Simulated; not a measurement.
## NaVF3 with antiparallel moments: spectral function in the small cell's zone

Aim: the bands of NaVF3 with antiparallel moments unfolded onto the small cell's zone, to see what the magnetic order does to them.

Calculated with an electronic-structure code; DFT, r2SCAN+U, plane-wave PAW, default files, scalar-relativistic.

**1. Set-up**

Symmetry: Pm-3m, No. 221, cubic system. Conventional cell: a = 4.168 Å, b = 4.168 Å, c = 4.168 Å, α = 90.00°, β = 90.00°, γ = 90.00°. V has 6 F at 2.08 Å nearest. Nearest to Na lie 12 F at 2.95 Å. Nearest to F lie 2 V at 2.08 Å. Nearest to F lie 2 V at 2.08 Å. How the cell was made: magnetic; ordering vector: [0.5, 0.0, 0.0]. Farther neighbours and most contacts between anions are not listed.

**2. Effective bands**

The supercell folds the bands of 2 small cells together. Projecting each state on the small cell's wave vectors undoes that and gives the initial-state part of what angle-resolved photoemission maps, without matrix elements.

input.yaml

```yaml
crystal:
  lattice:
    - [8.335674, 0.0, 0.0]
    - [0.0, 4.167837, 0.0]
    - [0.0, 0.0, 4.167837]
  atoms:
    - { symbol: V, position: [0.25, 0.5, 0.5], spin: 2.0 }
    - { symbol: V, position: [0.75, 0.5, 0.5], spin: -2.0 }
    - { symbol: Na, position: [0.0, 0.0, 0.0] }
    - { symbol: Na, position: [0.5, 0.0, 0.0] }
    - { symbol: F, position: [0.25, 0.5, 0.0] }
    - { symbol: F, position: [0.75, 0.5, 0.0] }
    - { symbol: F, position: [0.25, 0.0, 0.5] }
    - { symbol: F, position: [0.75, 0.0, 0.5] }
    - { symbol: F, position: [0.0, 0.5, 0.5] }
    - { symbol: F, position: [0.5, 0.5, 0.5] }
magnetization:
  spin_polarized: true
kpoints:
  mp_grid: { grid: [4, 6, 6] }
scf:
  occupations: { method: fermi_dirac, width: 0.02 }
  n_extra_bands: 10
hamiltonian:
  xc: r2scan
  pseudopotentials: { kind: paw }
  hubbard: [{ species: V, l: d, u_eff: 1.6 }]
output:
  forces: true
  stress: true
  dos:
    projected: true
    de: 0.05
    e_range: [-30, 12]
    method: { smearing: { sigma: 0.1, scheme: gaussian } }
  eigenstates:
    kpoints:
      - [0.0, 0.0, 0.0]
      - [0.0, 0.08333333, 0.0]
      - [0.0, 0.16666667, 0.0]
      - [0.0, 0.25, 0.0]
      - [0.0, 0.33333333, 0.0]
      - [0.0, 0.41666667, 0.0]
      # [... 33 more points ...]
      - [0.0, 0.5, 0.16666667]
      - [0.0, 0.5, 0.08333333]
    e_range: [-9.0, 7.0]
    unfold: { supercell_matrix: [[2, 0, 0], [0, 1, 0], [0, 0, 1]] }
```

Run with:

```bash
$ dft run input.yaml --threads 4 --pin off --max-ram 12288MiB --backend cpu --events-out ev --progress --plain --runs-dir out
```

Numbers of over 12 decimals in the logs are rounded to 6 here.

Log:

```text
V: projections on atomic orbitals take those of the free atom [Ne] 3s2 3p6 3d3 4s2, of charge +0.00 (hamiltonian.pseudopotentials.projection_atoms); the dataset's partial waves leave at most 5.8e-7 of an orbital's norm unspanned inside its sphere
Na: projections on atomic orbitals take those of the free atom [He] 2s2 2p6 3s1, of charge +0.00 (hamiltonian.pseudopotentials.projection_atoms); the dataset's partial waves leave at most 1.8e-8 of an orbital's norm unspanned inside its sphere
F: projections on atomic orbitals take those of the free atom [He] 2s2 2p5, of charge +0.00 (hamiltonian.pseudopotentials.projection_atoms); the dataset's partial waves leave at most 1.6e-8 of an orbital's norm unspanned inside its sphere
scf.n_extra_bands = 10 over 43 filled bands (N_el = 86.0): the run solves 53 bands
Engine: dft, x86_64-unknown-linux-gnu
Pseudopotentials: kind: paw
Pseudopotential: V, paw, valence charge 13, recommended cutoff 500 eV (meta_gga), V.paw
Pseudopotential: Na, paw, valence charge 9, recommended cutoff 500 eV (meta_gga), Na.paw
Pseudopotential: F, paw, valence charge 7, recommended cutoff 500 eV (meta_gga), F.paw
Functional definition: r2SCAN
  parameter k0 = 0.174
  parameter k1 = 0.065
  parameter a1 = 4.9479
  exchange = r2scan_x(k0 = k0, k1 = k1, a1 = a1)
  correlation = r2scan_c
Crystal: 10 atoms, lattice volume = 144.798 Å³
Basis set: ecut = 500 eV, 3679 PW (Γ), exchange–correlation on 256×128×128 points (64 copies of the dense FFT grid, shifted against one another)
Bands: 53, of which v1, the nominal top of the filled ones, is band 43 counted from 1 (42 counted from 0)
Symmetry: 16 space group operations
Space group: P4/mmm (ITA 123), of the structure as read, at distance tolerance 5.3e-5 Å
Magnetic group: BNS 123.348 (UNI 1008), of the structure as read, at distance tolerance 5.3e-5 Å
k-points: 30 of 144
Non-local potential: V, projectors of the file, l = 0: 3, l = 1: 2, l = 2: 3, l = 3: 1
Non-local potential: Na, projectors of the file, l = 0: 3, l = 1: 2, l = 2: 1
Non-local potential: F, projectors of the file, l = 0: 2, l = 1: 2, l = 2: 1
PAW form: soft (Blöchl's): semilocal exchange-correlation on the pseudo side does not see the compensation charge
PAW frozen core: V, regenerated for the run's functional (the file was generated under x = pbe(κ = 0.804, μ = 0.219515), c = pbe(β = 0.066725))
PAW frozen core: Na, regenerated for the run's functional (the file was generated under x = pbe(κ = 0.804, μ = 0.219515), c = pbe(β = 0.066725))
PAW frozen core: F, regenerated for the run's functional (the file was generated under x = pbe(κ = 0.804, μ = 0.219515), c = pbe(β = 0.066725))
PAW one-centre angular grid: V, 590 points (default); XC on 160 Gauss nodes
PAW one-centre angular grid: Na, 302 points (default); XC on 339 of its mesh's 2595 points in the sphere
PAW one-centre angular grid: F, 302 points (default); XC on 160 Gauss nodes
Initial density: superposition of atomic densities (chi_scale 0.1, normalization cell, long waves kept (reshape's long-wave potential 0.02 eV rms))
Starting moments: Σ|m| = 4 μB on 2 of 10 sites
Starting magnetic order: antiferromagnet; a translation exchanges its spin sublattices: spin-degenerate at every k-point
Initial wavefunctions: pseudopotential atomic-orbital guess
Functional: x = r2scan, c = r2scan; τ floored in thin density (d = 2e-4 eV/Å³)
SCF iter   1: F=—  HF=-13693.604776 eV  |F-HF|=—  |Δ(HF+E_count)|=         —  Δρ=1.43e-1 (↑1.43e-1 ↓1.43e-1)  dr2=1.05e2  dr2_τ=6.84e-1  dr2_m=2.96e0  M=0.000 μB ∫|m|=6.459 μB  β_m=1.00  ethr=3.10e-3  ⟨swp⟩=5.5  Hψ=5337  notcnv=0  defer=5
preconditioner: auto → Kerker (q_TF=auto, 2.501 Å⁻¹)  [metal: Δε(μ)=0.007 eV  Ē_g=9.783 eV  σ=0.020 eV  W_gap=0.09  n_scr=38 (ndim 8)  ℏωp=22.7 eV  f_vac=0.015  D(μ)=13.07/eV (n_scr^D=150)]
spin=Collinear: Kerker preconditioning applied to the charge; magnetization (m = ρ↑ − ρ↓) channel mixes plain (no charge-response kernel on spin).
SCF iter   2: F=—  HF=-13678.910612 eV  |F-HF|=—  |Δ(HF+E_count)|=    1.47e1  Δρ=4.00e-2 (↑4.00e-2 ↓4.00e-2)  dr2=7.63e0  dr2_τ=2.85e-1  dr2_m=3.48e-1  M=0.000 μB ∫|m|=6.201 μB  β_m=1.00  ethr=3.10e-3  ⟨swp⟩=3.9  Hψ=3809  notcnv=0  defer=51  κ⁻¹=1.0e0(r=1)
preconditioner: auto → Resta (q_TF=auto, 2.501 Å⁻¹)  ε∞=6.8  [insulator: Δε(μ)=0.353 eV  Ē_g=8.298 eV  σ=0.020 eV  W_gap=1.00  n_scr=38 (ndim 8)  ℏωp=20.0 eV  f_vac=0.019  D(μ)=0.00/eV (n_scr^D=0)  ε∞_Penn≈6.8]
spin=Collinear: Resta preconditioning applied to the charge; magnetization (m = ρ↑ − ρ↓) channel mixes plain (no charge-response kernel on spin).
SCF iter   3: F=—  HF=-13679.624684 eV  |F-HF|=—  |Δ(HF+E_count)|=   7.14e-1  Δρ=2.37e-2 (↑2.37e-2 ↓2.37e-2)  dr2=2.99e0  dr2_τ=2.90e-2  dr2_m=4.89e-2  M=0.000 μB ∫|m|=6.111 μB  β_m=1.00  ethr=3.10e-3  ⟨swp⟩=2.9  Hψ=3333  notcnv=0  defer=47  κ⁻¹=4.9e-3(r=2)
SCF iter   4: F=—  HF=-13679.968306 eV  |F-HF|=—  |Δ(HF+E_count)|=   3.44e-1  Δρ=1.08e-2 (↑1.08e-2 ↓1.08e-2)  dr2=2.97e-1  dr2_τ=9.39e-3  dr2_m=2.43e-2  M=0.000 μB ∫|m|=6.058 μB  β_m=0.30  ethr=3.10e-3  ⟨swp⟩=3.2  Hψ=3525  notcnv=0  defer=93
Mixer restart at iter 4: flushing history
spin-set hold released at iteration 4 (site moments contracting): the magnetisation degrees of freedom join the quasi-Newton model from the next iteration; the mixer history was flushed
SCF iter   5: F=—  HF=-13680.390220 eV  |F-HF|=—  |Δ(HF+E_count)|=   4.22e-1  Δρ=7.23e-3 (↑7.23e-3 ↓7.23e-3)  dr2=1.52e-1  dr2_τ=3.43e-3  dr2_m=1.11e-2  M=0.000 μB ∫|m|=6.053 μB  β_m=0.30  ethr=3.46e-4  ⟨swp⟩=2.3  Hψ=2088  notcnv=0  defer=79  κ⁻¹=1.0e0(r=1)
SCF iter   6: F=—  HF=-13680.831781 eV  |F-HF|=—  |Δ(HF+E_count)|=   4.42e-1  Δρ=1.94e-3 (↑1.94e-3 ↓1.94e-3)  dr2=2.42e-2  dr2_τ=3.07e-4  dr2_m=3.17e-4  M=0.000 μB ∫|m|=6.047 μB  β_m=0.30  ethr=1.77e-4  ⟨swp⟩=3.5  Hψ=3540  notcnv=0  defer=79  κ⁻¹=1.3e-2(r=2)
SCF iter   7: F=—  HF=-13680.840731 eV  |F-HF|=—  |Δ(HF+E_count)|=   8.95e-3  Δρ=1.12e-3 (↑1.12e-3 ↓1.12e-3)  dr2=9.43e-3  dr2_τ=1.07e-4  dr2_m=1.23e-4  M=0.000 μB ∫|m|=6.043 μB  β_m=0.30  ethr=2.82e-5  ⟨swp⟩=2.7  Hψ=2143  notcnv=0  defer=57  κ⁻¹=7.6e-3(r=3)
SCF iter   8: F=—  HF=-13680.842468 eV  |F-HF|=—  |Δ(HF+E_count)|=   1.74e-3  Δρ=5.29e-4 (↑5.29e-4 ↓5.29e-4)  dr2=1.95e-3  dr2_τ=2.35e-5  dr2_m=1.96e-5  M=0.000 μB ∫|m|=6.040 μB  β_m=0.30  ethr=1.10e-5  ⟨swp⟩=2.5  Hψ=2974  notcnv=0  defer=57  κ⁻¹=8.5e-4(r=4)
SCF iter   9: F=—  HF=-13680.845319 eV  |F-HF|=—  |Δ(HF+E_count)|=   2.85e-3  Δρ=2.36e-4 (↑2.36e-4 ↓2.36e-4)  dr2=1.73e-4  dr2_τ=3.50e-6  dr2_m=4.40e-6  M=0.000 μB ∫|m|=6.039 μB  β_m=0.30  ethr=2.27e-6  ⟨swp⟩=2.3  Hψ=3014  notcnv=0  defer=57  κ⁻¹=4.7e-5(r=5)
SCF iter  10: F=—  HF=-13680.845446 eV  |F-HF|=—  |Δ(HF+E_count)|=   1.28e-4  Δρ=1.26e-4 (↑1.26e-4 ↓1.26e-4)  dr2=5.04e-5  dr2_τ=1.27e-6  dr2_m=2.81e-6  M=0.000 μB ∫|m|=6.039 μB  β_m=0.30  ethr=2.01e-7  ⟨swp⟩=2.0  Hψ=2225  notcnv=0  defer=57  κ⁻¹=2.8e-5(r=6)
SCF iter  11: F=—  HF=-13680.845455 eV  |F-HF|=—  |Δ(HF+E_count)|=   9.01e-6  Δρ=4.79e-5 (↑4.79e-5 ↓4.79e-5)  dr2=1.04e-5  dr2_τ=1.69e-7  dr2_m=7.38e-7  M=0.000 μB ∫|m|=6.039 μB  β_m=0.30  ethr=5.86e-8  ⟨swp⟩=2.0  Hψ=2787  notcnv=0  defer=57  κ⁻¹=4.2e-6(r=7)
SCF iter  12: F=—  HF=-13680.845459 eV  |F-HF|=—  |Δ(HF+E_count)|=   4.22e-6  Δρ=1.87e-5 (↑1.87e-5 ↓1.87e-5)  dr2=2.23e-6  dr2_τ=2.17e-8  dr2_m=6.84e-8  M=0.000 μB ∫|m|=6.039 μB  β_m=0.30  ethr=1.21e-8  ⟨swp⟩=2.0  Hψ=2096  notcnv=0  defer=57  κ⁻¹=1.3e-6(r=8)
SCF iter  13: F=—  HF=-13680.845461 eV  |F-HF|=—  |Δ(HF+E_count)|=   1.19e-6  Δρ=1.47e-5 (↑1.47e-5 ↓1.47e-5)  dr2=8.06e-7  dr2_τ=1.07e-8  dr2_m=5.82e-8  M=0.000 μB ∫|m|=6.039 μB  β_m=0.30  ethr=2.59e-9  ⟨swp⟩=2.0  Hψ=2125  notcnv=0  defer=57  κ⁻¹=2.8e-7(r=8)
SCF iter  14: F=-13680.845461 eV  HF=-13680.845461 eV  |F-HF|=9.69e-9  |Δ(HF+E_count)|=   4.86e-8  Δρ=4.37e-6 (↑4.37e-6 ↓4.37e-6)  dr2=5.40e-8  dr2_τ=2.86e-9  dr2_m=8.96e-9  M=0.000 μB ∫|m|=6.039 μB  ethr=1.16e-10  ⟨swp⟩=9.0  Hψ=6913  notcnv=0
SCF 1 converged in 14 iterations: F = -13680.845461 eV  dr2 = 5.40e-8
  greatest PAW one-centre occupation: 1.006 electrons in one spin orbital (limit 2), on the V atom at site 1 (counted from 0), in its partial waves of l = 1
this state was not tested for a lower state beside it, because the mixer in use, unlike msr1, does not test its closes by its own steps (another_mixer; see scf.mixing.algorithm and scf.lower_state_search)
NSCF: frozen V_eff on 41 k-points
SCF converged after 14 iterations
Magnetization: 0.0000 μB (43.0000 up, 43.0000 down)
Absolute magnetization: 6.0335 μB (∫|ρ↑−ρ↓|, with the PAW one-centre terms)
Spin contamination: 2.9994 ħ² per cell (⟨S²⟩ above its minimum at these occupations)
Per-site moments (μB) at R_I (Å): [(2.285216, 0.859616), (-2.285216, 0.859616), (-3.2031656043775987e-18, 1.215681), (3.715770670412292e-18, 1.215681), (0.027659, 0.859616), (-0.027659, 0.859616), (0.027659, 0.859616), (-0.027659, 0.859616), (5.838142011694434e-17, 0.859616), (-3.57123836695953e-17, 0.859616)]
Free energy (F): -13680.845461 eV
Harris-Foulkes:  -13680.845461 eV  (|F-HF|=9.69e-9)
Internal energy: -13680.845461 eV  (E = F + TS)
E sigma→0 (E₀):  -13680.845461 eV
Fermi energy:    6.614988 eV
--- Per-component energies (eV) ---
  E_band       = -1275.071625
  E_kinetic    = 2158.234317
  E_local      = -9115.789684  (includes V_loc(G=0)·N_el)
  E_nonlocal   = 595.812911
  E_hartree    = 3562.643437
  E_xc         = -799.061618
  E_vxc        = -1173.032489  (∫ρ·V_xc dr)
  E_hubbard    = 0.735803  (on-site DFT+U / exact-exchange correction)
  E_vhub       = -4.105810  (the Hubbard potential's part of the band-sum identity)
  E_paw        = -4009.229605  (= ΣΔE_a)
  E_vpaw       = -948.968909  (= ΣTr[D̂ρ^β])
  E_aug_tail   = 0.006315  (compensation charges beyond the density's cutoff)
  E_vtau       = 87.493662  (kinetic-family band-sum trace: ∫τ·v_τ [+ j·A + Jᵃ·Aᵃ] dr)
  E_ewald      = -6073.424890
  E_core_change = -0.772446  (= ΣΔE_core)
  E_smearing   = -0.000000  (= −TS)
  E_closure    = 0.000000  (closes the sum)
  Σ components = -13680.845461   (vs F -13680.845461, Δ=0.00e0)
--- Forces (eV/Å), atoms counted from 1 ---
  atom   1  V      0.00000000     0.00000000     0.00000000
  atom   2  V      0.00000000     0.00000000     0.00000000
  atom   3  Na    -0.00000000     0.00000000     0.00000000
  atom   4  Na     0.00000000    -0.00000000     0.00000000
  atom   5  F     -0.00000000    -0.00000000     0.00000000
  atom   6  F      0.00000000     0.00000000     0.00000000
  atom   7  F     -0.00000000     0.00000000     0.00000000
  atom   8  F     -0.00000000    -0.00000000     0.00000000
  atom   9  F     -0.00000000     0.00000000     0.00000000
  atom  10  F      0.00000000    -0.00000000     0.00000000
  max |Σ_I F_I| component: 5.05e-29 eV/Å
--- Stress (GPa, compression-positive) ---
       -4.019767       0.000000       0.000000
        0.000000      -3.729416       0.000000
        0.000000       0.000000      -3.729416
  P = ⅓ Tr σ = -3.8262 GPa (-38.262 kbar)
--- Band table (eV; the first three rows and the last of 60) ---
  k-point 0 ↑: bands = [... 39 lower, 0.4627, 4.8857, 5.2060, 5.2060, 7.1904, 9.4255, 9.5552, 9.7829, ... 6 higher]
  k-point 1 ↑: bands = [... 39 lower, 0.4567, 5.0589, 5.2111, 5.3467, 7.5797, 9.5279, 9.8309, 9.9967, ... 6 higher]
  k-point 2 ↑: bands = [... 39 lower, 0.7362, 5.2211, 5.3910, 5.6285, 8.5556, 9.6030, 10.2542, 10.5711, ... 6 higher]
  k-point 29 ↓: bands = [... 39 lower, 0.8948, 5.7872, 5.7872, 6.0112, 10.5462, 11.0600, 11.3349, 11.4070, ... 6 higher]
Occupation matrices written to <dir>
```

It took 20 s on 4 threads of AMD EPYC 9R14 (Zen 4), shared host; peak memory 1.3 GiB; 71 s of CPU time.

The column dr2 measures how far the density is from self-consistency, as an energy; F and HF (Harris–Foulkes) agree once it is small.

Numbers from this step:

| Quantity | Value |
| --- | --- |
| free energy | -13680.8455 eV |
| Fermi energy | 6.615 eV |
| absolute magnetization | 6.034 μB |
| symmetry operations | 16 |
| pressure | -3.826 GPa |
| gap on the k-mesh | 1.178 eV |
| zero of energy | valence-band maximum |
| share of occupied states in no projected shell | 0.0033 of the occupied states in the window |

A(k,E), total, spin up over k along the path and E. Zero: valence-band maximum.

Ten even steps from '_' (0.0 eV⁻¹) to '@' (5.5 eV⁻¹), each cell a mean:
```
....------==++======--::......--====++++++++++==--++++++++==
==--::::::::==----------====--::..::..____..==::::..__....::
....::::====..____....::......::....________..==++::________
::....::::..______........::..__..______________..__________
______..____________..______________________________________
____..________________..______..____________________________
..::____________________::..::______________________________
..__________________________________________________________
______________________________________....__________..______
__..::::::::::::::::....______..----::::::::----::::::::::::
--::..................::------..________________..________..
____________________________________________________________
____________________________________________________________
____________________________________________________________
____________________________________________________________
____________________________________________________________
______________________________________....________....______
@@##++======--::::----++%%@@##****************++==++****==::
**%%@@@@%%%%@@@@@@@@@@@@##**%%%%--..________::++%%==____--%%
::::==**####++++====++--::::::==%%##==::--++##%%%%==--++##++
++++==------==========++++++++++++**%%@@@@##++----##@@##++==
____________..::::..______________::::::::::::..__..::::::::
```
Columns: k along the path (Å⁻¹) from 0 to 5.70 (not evenly spaced); rows upwards: E (eV) from -8.10 to 5.47.

A(k,E), total, spin dn over k along the path and E. Zero: valence-band maximum.

Ten even steps from '_' (0.0 eV⁻¹) to '@' (5.5 eV⁻¹), each cell a mean:
```
....------==++======--::......--====++++++++++==--++++++++==
==--::::::::==----------====--::..::..____..==::::..__....::
....::::====..____....::......::....________..==++::________
::....::::..______........::..__..______________..__________
______..____________..______________________________________
____..________________..______..____________________________
..::____________________::..::______________________________
..__________________________________________________________
______________________________________....__________..______
__..::::::::::::::::....______..----::::::::----::::::::::::
--::..................::------..________________..________..
____________________________________________________________
____________________________________________________________
____________________________________________________________
____________________________________________________________
____________________________________________________________
______________________________________....________....______
@@##++======--::::----++%%@@##****************++==++****==::
**%%@@@@%%%%@@@@@@@@@@@@##**%%%%--..________::++%%==____--%%
::::==**####++++====++--::::::==%%##==::--++##%%%%==--++##++
++++==------==========++++++++++++**%%@@@@##++----##@@##++==
____________..::::..______________::::::::::::..__..::::::::
```
Columns: k along the path (Å⁻¹) from 0 to 5.70 (not evenly spaced); rows upwards: E (eV) from -8.10 to 5.47.

(Continued in part 2 of 3.)

[Logs are printed without paths, hosts, clocks, repeated set-up lines and the standing remarks that a program may print on its own settings, such as how far it seeks lower states.]

[Hosts, paths, dates, database ids (printed as entryN), source tags and the programs' standing remarks are cut or masked in the printed files.]

[Maps of the electrostatic potential energy from the program leave out the sawtooth potential of an applied field or a dipole correction, so their vacuum need not be flat; work functions include it.]
